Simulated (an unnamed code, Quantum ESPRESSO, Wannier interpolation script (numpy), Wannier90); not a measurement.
## AlFe3: Hall response at cheaper and tighter settings

Aim: repeat the whole chain for AlFe3 with tighter settings, and see what each step buys.

Main program and level: unnamed code; PBE, plane waves, spinors with spin–orbit coupling; Wannier interpolation.

**1. Starting point**

The structure is cubic, space group Fm-3m (No. 225). Conventional cell: a = 5.774 Å, b = 5.774 Å, c = 5.774 Å, α = 90.00°, β = 90.00°, γ = 90.00°. Nearest to Al lie 8 Fe at 2.50 Å. Nearest to Fe lie 8 Fe at 2.50 Å. Nearest to Fe lie 4 Al at 2.50 Å and 4 Fe at 2.50 Å. Farther neighbours are not listed.

The cell is taken from the Materials Project. The cell comes from a database of computed structures and need not be a phase that has been made.

**2. SCF on spinors, the unnamed code**

Anomalous and spin Hall currents need spin–orbit coupling here, so the states are spinors from the start. The run fixes the density and the energy scale for the windows of the Wannier step. With the coupling on, the direction of the moments lowers the symmetry and decides which components may be finite. A path through the zone is solved too, as a test for the model.

Starting order: parallel moments, majority spin along (0.00, 0.00, 1.00).

File input.yaml:

```yaml
crystal:
  lattice:
    - [0.0, 2.8871421494, 2.8871421494]
    - [2.8871421494, 0.0, 2.8871421494]
    - [2.8871421494, 2.8871421494, 0.0]
  atoms:
    - { symbol: Al, position: [0.0, 0.0, 0.0] }
    - { symbol: Fe, position: [0.5, 0.5, 0.5], spin: 2.8, spin_axis: [0.0, 0.0, 1.0] }
    - { symbol: Fe, position: [0.25, 0.25, 0.25], spin: 2.8, spin_axis: [0.0, 0.0, 1.0] }
    - { symbol: Fe, position: [0.75, 0.75, 0.75], spin: 2.8, spin_axis: [0.0, 0.0, 1.0] }
kpoints:
  mp_grid: { grid: [5, 5, 5] }
  band_path:
    path:
      - [0.0, 0.0, 0.0]
      - [0.5, 0.0, 0.5]
      - [0.625, 0.25, 0.625]
      - [0.375, 0.375, 0.75]
      - [0.0, 0.0, 0.0]
      - [0.5, 0.5, 0.5]
    npoints: 15
scf:
  occupations: { method: fermi_dirac, width: 0.05 }
  n_extra_bands: 37
  max_iter: 120
hamiltonian:
  xc: pbe
  pseudopotentials: { kind: nc_fr }
magnetization:
  noncollinear: true
  spin_orbit: true
basis:
  ecutwfc: 860.0
output:
  write_bands: true
  eigenvalues: true
checkpoint:
  write: ck
```

Run with:

```console
dft run input.yaml --threads 16 --pin off --max-ram 30720MiB --backend cpu --events-out ev --progress --plain --runs-dir out
```

Numbers of over 12 decimals in the logs are rounded to 6 here.

The program printed:

```text
Warning: basis.ecutwfc = 860 eV is below the records' recommended 1224.512381 eV, and the density's cutoff is lower with it unless basis.ecutrho_ratio is high enough to keep the records' density cutoff: compare with a run at a higher cutoff
scf.n_extra_bands = 37 over 51 filled bands (N_el = 51.0): the run solves 88 bands
Engine: dft, x86_64-unknown-linux-gnu
Pseudopotentials: kind: nc_fr
[...]
k-point 0: bands = [... 47 lower, 15.0023, 15.0028, 16.7601, 16.7834, 16.8083, 17.4869, 17.4876, 17.6061, ... 33 higher]
  k-point 1: bands = [... 47 lower, 15.0398, 15.0461, 16.3311, 16.4449, 16.4524, 17.4566, 17.4662, 17.5531, ... 33 higher]
  k-point 2: bands = [... 47 lower, 14.9492, 14.9582, 15.6929, 15.7797, 15.8735, 15.8922, 17.2670, 17.2676, ... 33 higher]
  k-point 17: bands = [... 47 lower, 15.1593, 15.1639, 15.1999, 15.4814, 15.6835, 15.7612, 16.1537, 16.3293, ... 33 higher]
[key lines of the parts left out:]
SCF converged after 20 iterations
Magnetization: |M| = 6.2623 μB,  M = (-0.0000, +0.0000, +6.2623) μB
Free energy (F): -10290.980433 eV
Fermi energy:    15.820615 eV
```

It took 9.1 s on 16 threads of Intel Xeon 6975P-C (Granite Rapids), shared host; peak memory 2.7 GiB.

Numbers from this step:

```yaml
fermi_energy: 15.82 eV
magnetization: 6.262 μB
```

The run ends ferromagnetic, in the typed pattern.

The cutoff lies under the one recommended for these potentials, to save time; total energies need not be converged at it.

**3. Wannier functions**

Hall sums need up to millions of k-points, far too many to solve directly. Wannier functions carry the Hamiltonian from a coarse mesh to any point. States in the frozen window are kept exactly on the mesh, and the wide outer window gives the s and p orbitals states to project on.

Trial orbitals: Al 3s, Al 3p, Fe 4s, Fe 4p and Fe 3d (62 spinor functions). The windows are counted from the Fermi energy of the run before: outer to 47.4 eV above it, frozen to 2.0 eV.

input.yaml, the sections that differ from step 2:

```yaml
kpoints:
  mp_grid: { grid: [5, 5, 5] }
checkpoint:
  read: ck
  post_process_only: true
output:
  wannier:
    kmesh: [4, 4, 4]
    projections:
      - { species: Al, l: s, shell: 3 }
      - { species: Al, l: p, shell: 3 }
      - { species: Fe, l: s, shell: 4 }
      - { species: Fe, l: p, shell: 4 }
      - { species: Fe, l: d, shell: 3 }
    seedname: w
    disentanglement:
      window: [6.06, 63.2]
      frozen_window: [6.06, 17.82]
      conv_tol: 1.0e-07
      mix: 0.5
    minimise: true
    conv_tol: 1.0e-05
    max_iter: 1500
    write_tb: true
    ahc: { kmesh: [16, 16, 16], sigma_tolerance_s_per_cm: 25.0 }
# crystal, scf, hamiltonian, magnetization, basis: as in step 2
```

The program printed:

```text
[...]
Fe: the file doesn't list 4p, so it is added from the neutral free atom
[...]
Crystal: 4 atoms, lattice volume = 48.132 Å³
Basis set: ecut = 860 eV, 2733 PW (Γ)
Bands: 88, of which v1, the nominal top of the filled ones, is band 51 counted from 1 (50 counted from 0)
Symmetry: 8 space group operations + 8 with time reversal
[...]
k-points: 18 of 125 (time reversal used)
[...]
WARN: <dir> 1552 periodic images of 1552 elements of H(R) lie 4.88e-4 to 1.95e-3 Å beyond their element's nearest image, near the 9.77e-4 Å window within which an element is shared among its images; whether they share it moves the interpolated H(k) by 4.2e-2 eV (Frobenius norm, root mean square over the Brillouin zone); at the model's own mesh points H(k) does not change
[key lines of the parts left out:]
Magnetization: |M| = 6.2623 μB,  M = (-0.0000, +0.0000, +6.2623) μB
Free energy (F): -10290.980433 eV
Fermi energy:    15.820615 eV
```

Wall time 51 s (16 threads); peak memory 5.6 GiB.

Numbers from this step:

* gauge-invariant spread: 36.27 Å²
* total spread: 44.81 Å²
* line searches of the spread: 62
* subspace iterations: 297
* mean miss of frozen states between mesh points: 0.01112 eV

The run warns that some states missed the solver's threshold; the test on the path below shows whether that reached the model.

**4. Interpolation on dense meshes**

Now the model is summed over the zone. Several meshes show the convergence; the finer ones use the symmetry of the state to skip equivalent points.

A script picks the subspace from the projections, lowers the spread by a short descent, and takes spin and orbital operators from the orthonormalised projections. Pairs of states closer than 0.02 eV are damped in the spin and orbital sums (the key broadening serves the optics alone). Meshes are rounded to multiples of the Wannier mesh, and the results are averaged over the point group, which imposes its zeros and equalities. The tops of the windows are set anew from the energies on the Wannier mesh. Vectors are given as (σ_yz, σ_zx, σ_xy). The axis is that of the majority spin, which the programs print as a positive magnetization (up less down electrons); the magnetic moment of electrons points against their spin, so papers that count along it give the other sign.

File berry.in:

```
seed = w
model = projections
fermi_energy = 15.82061
temperature = 300
threads = 16
electrons = 27
moments = 0.000 0.000 -0.064  -0.000 -0.000 2.350  0.000 -0.000 1.974  0.000 0.000 1.974
meshes = 28 28 28  64 64 64  96 96 96
reduce_mesh = true
outer_window = 6.06 63.18
frozen_window = 6.06 17.82
subspace_iterations = 15
spread_steps = 150
start = atomic
broadening = 0.05
plane = -0.0 -0.5 -0.5  0 1 0  0 0 1
plane_points = 61
node_window = 0.2
node_mesh = 10
tight_binding_limit = true
bands_file = bands.tsv
path = 0 0 0  0.5 0 0.5  0.625 0.25 0.625  0.375 0.375 0.75  0 0 0  0.5 0.5 0.5
check_window = 1.5
```

Run with:

```console
python berry.py berry.in
```

The program printed:

```text
Wannier interpolation of Berry-phase quantities

 bands 166, functions 62, k-points 64 (4 4 4), neighbours 8
 states in the outer window: 124 to 141; frozen: 32 to 38
 subspace: Omega_I = 36.7370 A^2 after 15 iterations; least singular value of the projections 8.79e-02; spread descent 19 steps; share on the trial orbitals 0.9836
 total spread 61.3974 A^2
   n      centre (A)                     spread (A^2)
   1    0.0000    0.0000    0.0000     1.1645
   2    0.0000    0.0000    0.0000     1.1595
   3    0.0000    0.0000    0.0000     1.2114
   4    0.0000    0.0000    0.0000     1.2137
   5    0.0000    0.0000    0.0000     1.2114
   6    0.0000    0.0000    0.0000     1.2134
[...]
sums are averaged over 16 operations of the point group (8 with time reversal)
 Fermi level of the model for 27 electrons at 300 K: 15.7971 eV (-24 meV from the typed one)

 bands on the path within 1.5 eV of the Fermi level: miss against the run's own, r.m.s. 11.3 meV, largest 87 meV (2179 levels)
 model ready after 26 s

 anomalous Hall conductivity at the Fermi level (S/cm)
   mesh            T = 0: yz          zx          xy    |  T: yz          zx          xy       seconds   points summed
   28   28   28          0.0         0.0      -341.1  |         0.0         0.0      -499.3      13.9     21952
   64   64   64          0.0         0.0      -416.4  |         0.0         0.0      -512.7      14.0     22336
   96   96   96          0.0         0.0      -256.9  |         0.0         0.0      -493.8      50.5     68032
 mesh 28 28 28: spin Hall z:xy x:yz y:zx    -150.8      58.2      92.9; orbital    2179.2    2239.2    2189.2; Nernst   0.000   0.000  -4.079
 mesh 64 64 64: spin Hall z:xy x:yz y:zx    -150.4      58.0     106.3; orbital    2175.9    2235.7    2188.1; Nernst   0.000   0.000  -4.359
 mesh 96 96 96: spin Hall z:xy x:yz y:zx    -150.8      62.9     104.3; orbital    2176.2    2237.5    2188.3; Nernst   0.000   0.000  -4.099
 without the off-diagonal position elements, mesh 64 64 64, at T:         0.0         0.0      -510.5
 largest part removed by the averaging on the shifted mesh 28 28 28 (noise of model and mesh): ahc 21, shc 19, ohc 11

 at the Fermi level, T = 300 K: states below 27.000, density of states 4.093 /eV a cell
 anomalous Nernst conductivity yz zx xy (A/(m K)):     0.000     0.000    -4.099
 plasma energies xx yy zz (eV):    4.492    4.492    4.481
 spin moment of the model (muB):    0.000    0.000    6.392
 orbital moment about the atoms (muB):   0.0000   0.0000   0.2184
 spin Hall conductivity ((hbar/e) S/cm); rows current, columns field
   x         0.0        0.0        0.0
             0.0        0.0       62.9
             0.0     -104.3        0.0
   y         0.0        0.0      -62.9
             0.0        0.0        0.0
           104.3        0.0        0.0
   z         0.0     -150.8        0.0
           150.8        0.0        0.0
             0.0        0.0        0.0
 orbital (atom-centred) Hall conductivity ((hbar/e) S/cm); rows current, columns field
   x         0.0        0.0        0.0
             0.0        0.0     2237.5
             0.0    -2188.3        0.0
   y         0.0        0.0    -2237.5
             0.0        0.0        0.0
          2188.3        0.0        0.0
   z         0.0     2176.2        0.0
         -2176.2        0.0        0.0
             0.0        0.0        0.0
[...]
curvature map on 61 x 61 points: largest |Omega| x y z (A^2)      339.5      240.9      230.3

 touching points of neighbouring bands within 0.2 eV: 40 found (18 s; the search isn't exhaustive)
    k (fractional)              lower band  E-EF (eV)  Chern number
   0.3184   0.0095   0.3279       26       0.102 line or unresolved
   0.0095   0.3184   0.3279       26       0.102 line or unresolved
   0.4285   0.4285   0.2972       26      -0.061 line or unresolved
   0.2909  -0.3171   0.0000       27      -0.184 line or unresolved
  -0.3171   0.2909   0.0000       27      -0.184 line or unresolved
  -0.3614  -0.0155  -0.3769       26       0.024 line or unresolved
  -0.0155  -0.3614  -0.3769       26       0.024 line or unresolved
   0.4313  -0.1562   0.0000       27      -0.136 line or unresolved
  -0.1562   0.4313   0.0000       27      -0.136 line or unresolved
   0.4188  -0.0001   0.4188       28       0.012 line or unresolved
  -0.0001   0.4188   0.4188       28       0.012 line or unresolved
  -0.4094  -0.4271   0.0000       28       0.021 line or unresolved
  -0.4271  -0.4094   0.0000       28       0.021 line or unresolved
   0.0235   0.3845   0.4079       26      -0.004 line or unresolved
   0.3845   0.0235   0.4079       26      -0.004 line or unresolved
   0.4270   0.4270   0.0177       28       0.021 line or unresolved
   0.2720   0.2720  -0.4016       26      -0.187 line or unresolved
  -0.2720   0.3264   0.0000       26      -0.187 line or unresolved
   0.3264  -0.2720   0.0000       26      -0.187 line or unresolved
   0.1853   0.4423   0.0000       27      -0.052 line or unresolved
   0.4423   0.1853   0.0000       27      -0.052 line or unresolved
   0.4423   0.4423   0.2570       27      -0.052 line or unresolved
   0.0838  -0.4106   0.4310       29      -0.048 line or unresolved
  -0.4106   0.0838   0.4310       29      -0.048 line or unresolved
   0.3174  -0.2887   0.0287       26      -0.190 line or unresolved
  -0.2887   0.3174   0.0287       26      -0.190 line or unresolved
   0.2365  -0.4985  -0.2620       29      -0.093 line or unresolved
  -0.4985   0.2365  -0.2620       29      -0.093 line or unresolved
   0.3230   0.3230  -0.4307       27      -0.099 line or unresolved
   0.3171   0.3171  -0.3920       27      -0.184 line or unresolved
   0.4847  -0.2762   0.2085       29      -0.081 line or unresolved
  -0.2761   0.4847   0.2085       29      -0.081 line or unresolved
  -0.1562  -0.1562   0.4125       27      -0.136 line or unresolved
  -0.4470   0.0520   0.1062       28      -0.065 line or unresolved
   0.0520  -0.4470   0.1062       28      -0.065 line or unresolved
  -0.4512  -0.4512   0.0000       29       0.028 line or unresolved
  -0.1853  -0.1853   0.2570       27      -0.052 line or unresolved
  -0.2720  -0.2720   0.4016       26      -0.187 line or unresolved
   0.4648   0.4199  -0.0449       29      -0.004 line or unresolved
   0.4199   0.4648  -0.0449       29      -0.004 line or unresolved

 done after 142 s
```

Elapsed: 2.4 min, on 16 threads; peak memory 1.1 GiB; 23 min of CPU time.

Counting electrons on the dense mesh moves the Fermi energy by -24 meV from the typed one; the mesh and smearing of the self-consistent run and the miss of the model all enter. All sums of the script use the moved value.

The model follows the run's bands within 1.5 eV of the Fermi energy to 11 meV r.m.s. and 87 meV at worst, inside the 50 and 400 meV that were set as limits.

On the meshes from coarse to fine the Hall conductivity along the spin axis at 300 K reads -499, -513 and -494 S/cm. The last step changes it by about 4 %.

On the meshes from coarse to fine the spin Hall component z:xy at 300 K reads -151, -150 and -151 (hbar/e) S/cm. The last step changes it by under 1 %, so at the Fermi energy the sum has settled for this model.

T = 300 K, mesh [96, 96, 96]. Anomalous Hall conductivity, xy against shift of the Fermi energy, zero at the neutral filling:

shift of the Fermi energy (eV), anomalous Hall conductivity, xy (S/cm) and a bar from the least value:
```
    -1.50       -322 ##################
    -1.40       -334 ##################
    -1.30        418 ##############################
    -1.20        -73 ######################
    -1.10       -456 ################
    -1.00        -51 ######################
    -0.90       -129 #####################
    -0.80       -496 ###############
    -0.65       -908 ########
    -0.55      -1426 
    -0.45      -1122 #####
    -0.35       -832 ##########
    -0.25       -426 ################
    -0.15       -674 ############
    -0.05       -822 ##########
     0.00       -494 ###############
     0.05       -268 ###################
     0.15       -127 #####################
     0.25        -82 ######################
     0.35       -144 #####################
     0.45       -163 #####################
     0.55       -201 ####################
     0.65       -146 #####################
     0.80        -91 ######################
     0.90        -85 ######################
     1.00        -96 ######################
     1.10       -142 #####################
     1.20       -242 ###################
     1.30       -527 ###############
     1.40       -364 #################
     1.50       -324 ##################
```

T = 300 K, mesh [96, 96, 96]. Table of spin Hall conductivity, z:xy by shift of the Fermi energy, zero at the neutral filling:

| shift of the Fermi energy (eV) | spin Hall conductivity, z:xy ((hbar/e) S/cm) |
| --- | --- |
| -1.50 | -4.3 |
| -1.35 | 11.5 |
| -1.20 | -120 |
| -1.05 | 16.7 |
| -0.95 | -39.8 |
| -0.80 | 83.8 |
| -0.65 | 228 |
| -0.50 | 282 |
| -0.35 | -188 |
| -0.20 | -88.1 |
| -0.05 | -275 |
| 0.00 | -151 |
| 0.05 | -73.8 |
| 0.20 | -19.1 |
| 0.35 | -7.2 |
| 0.50 | -8.5 |
| 0.65 | 49.4 |
| 0.80 | 70 |
| 0.95 | 45.1 |
| 1.05 | 62 |
| 1.20 | 94.2 |
| 1.35 | 190 |
| 1.50 | 276 |

**5. The state with spin–orbit coupling, the unnamed code**

The chain is run anew with the cutoff, the self-consistent mesh and the top of the frozen window raised together, so their effects aren't told apart.

Starting order: parallel moments, majority spin along (0.00, 0.00, 1.00).

input.yaml, the sections that differ from step 3:

```yaml
kpoints:
  mp_grid: { grid: [6, 6, 6] }
  band_path:
    path:
      - [0.0, 0.0, 0.0]
      - [0.5, 0.0, 0.5]
      - [0.625, 0.25, 0.625]
      - [0.375, 0.375, 0.75]
      - [0.0, 0.0, 0.0]
      - [0.5, 0.5, 0.5]
    npoints: 15
basis:
  ecutwfc: 980.0
output:
  write_bands: true
  eigenvalues: true
checkpoint:
  write: ck
# crystal, scf, hamiltonian, magnetization: as in step 3
```

Run with:

```console
dft run input.yaml --threads 16 --pin off --max-ram 30720MiB --backend cpu --events-out ev --progress --plain --runs-dir out
```

The program printed:

```text
[...]
Crystal: 4 atoms, lattice volume = 48.132 Å³
Basis set: ecut = 980 eV, 3383 PW (Γ)
Bands: 88, of which v1, the nominal top of the filled ones, is band 51 counted from 1 (50 counted from 0)
Symmetry: 8 space group operations + 8 with time reversal
[...]
k-points: 30 of 216 (time reversal used)
[...]
k-point 0: bands = [... 47 lower, 14.9723, 14.9727, 16.7785, 16.8015, 16.8267, 17.5122, 17.5131, 17.6254, ... 33 higher]
  k-point 1: bands = [... 47 lower, 15.0196, 15.0263, 16.4635, 16.5638, 16.5754, 17.5015, 17.5108, 17.5875, ... 33 higher]
  k-point 2: bands = [... 47 lower, 14.9836, 14.9867, 16.0214, 16.0664, 16.0872, 16.2323, 17.3605, 17.3702, ... 33 higher]
  k-point 29: bands = [... 47 lower, 14.8806, 14.9325, 15.1169, 15.1195, 15.6092, 15.8497, 15.8793, 16.2944, ... 33 higher]
[key lines of the parts left out:]
SCF converged after 17 iterations
Magnetization: |M| = 6.4194 μB,  M = (-0.0000, +0.0000, +6.4194) μB
Free energy (F): -10293.944071 eV
Fermi energy:    15.844382 eV
```

Elapsed: 13 s, on 16 threads; peak memory 3.1 GiB; 3.2 min of CPU time.

Numbers from this step:

```yaml
fermi_energy: 15.84 eV
magnetization: 6.419 μB
```

The run ends ferromagnetic, in the typed pattern.

Against the run before, the free energy moves by -741 meV an atom.

(Continued in part 2 of 3.)

[Logs and program files are shortened in this print: banners, set-up blocks, solver, clock and traceback lines can be left out without a mark of their own.]

[Logs are printed without paths, hosts, clocks, repeated set-up lines and the standing remarks that a program may print on its own settings, such as how far it seeks lower states.]

[Hosts, paths, dates, database ids (printed as entryN), source tags and the programs' standing remarks are cut or masked in the printed files.]

[Where a cell is said to come from a database of computed structures, the database is the Materials Project.]

[Lattice constants of own cells that a recipe calls measured were typed without a cited source.]

[This study's Quantum ESPRESSO runs used version 7.5.]
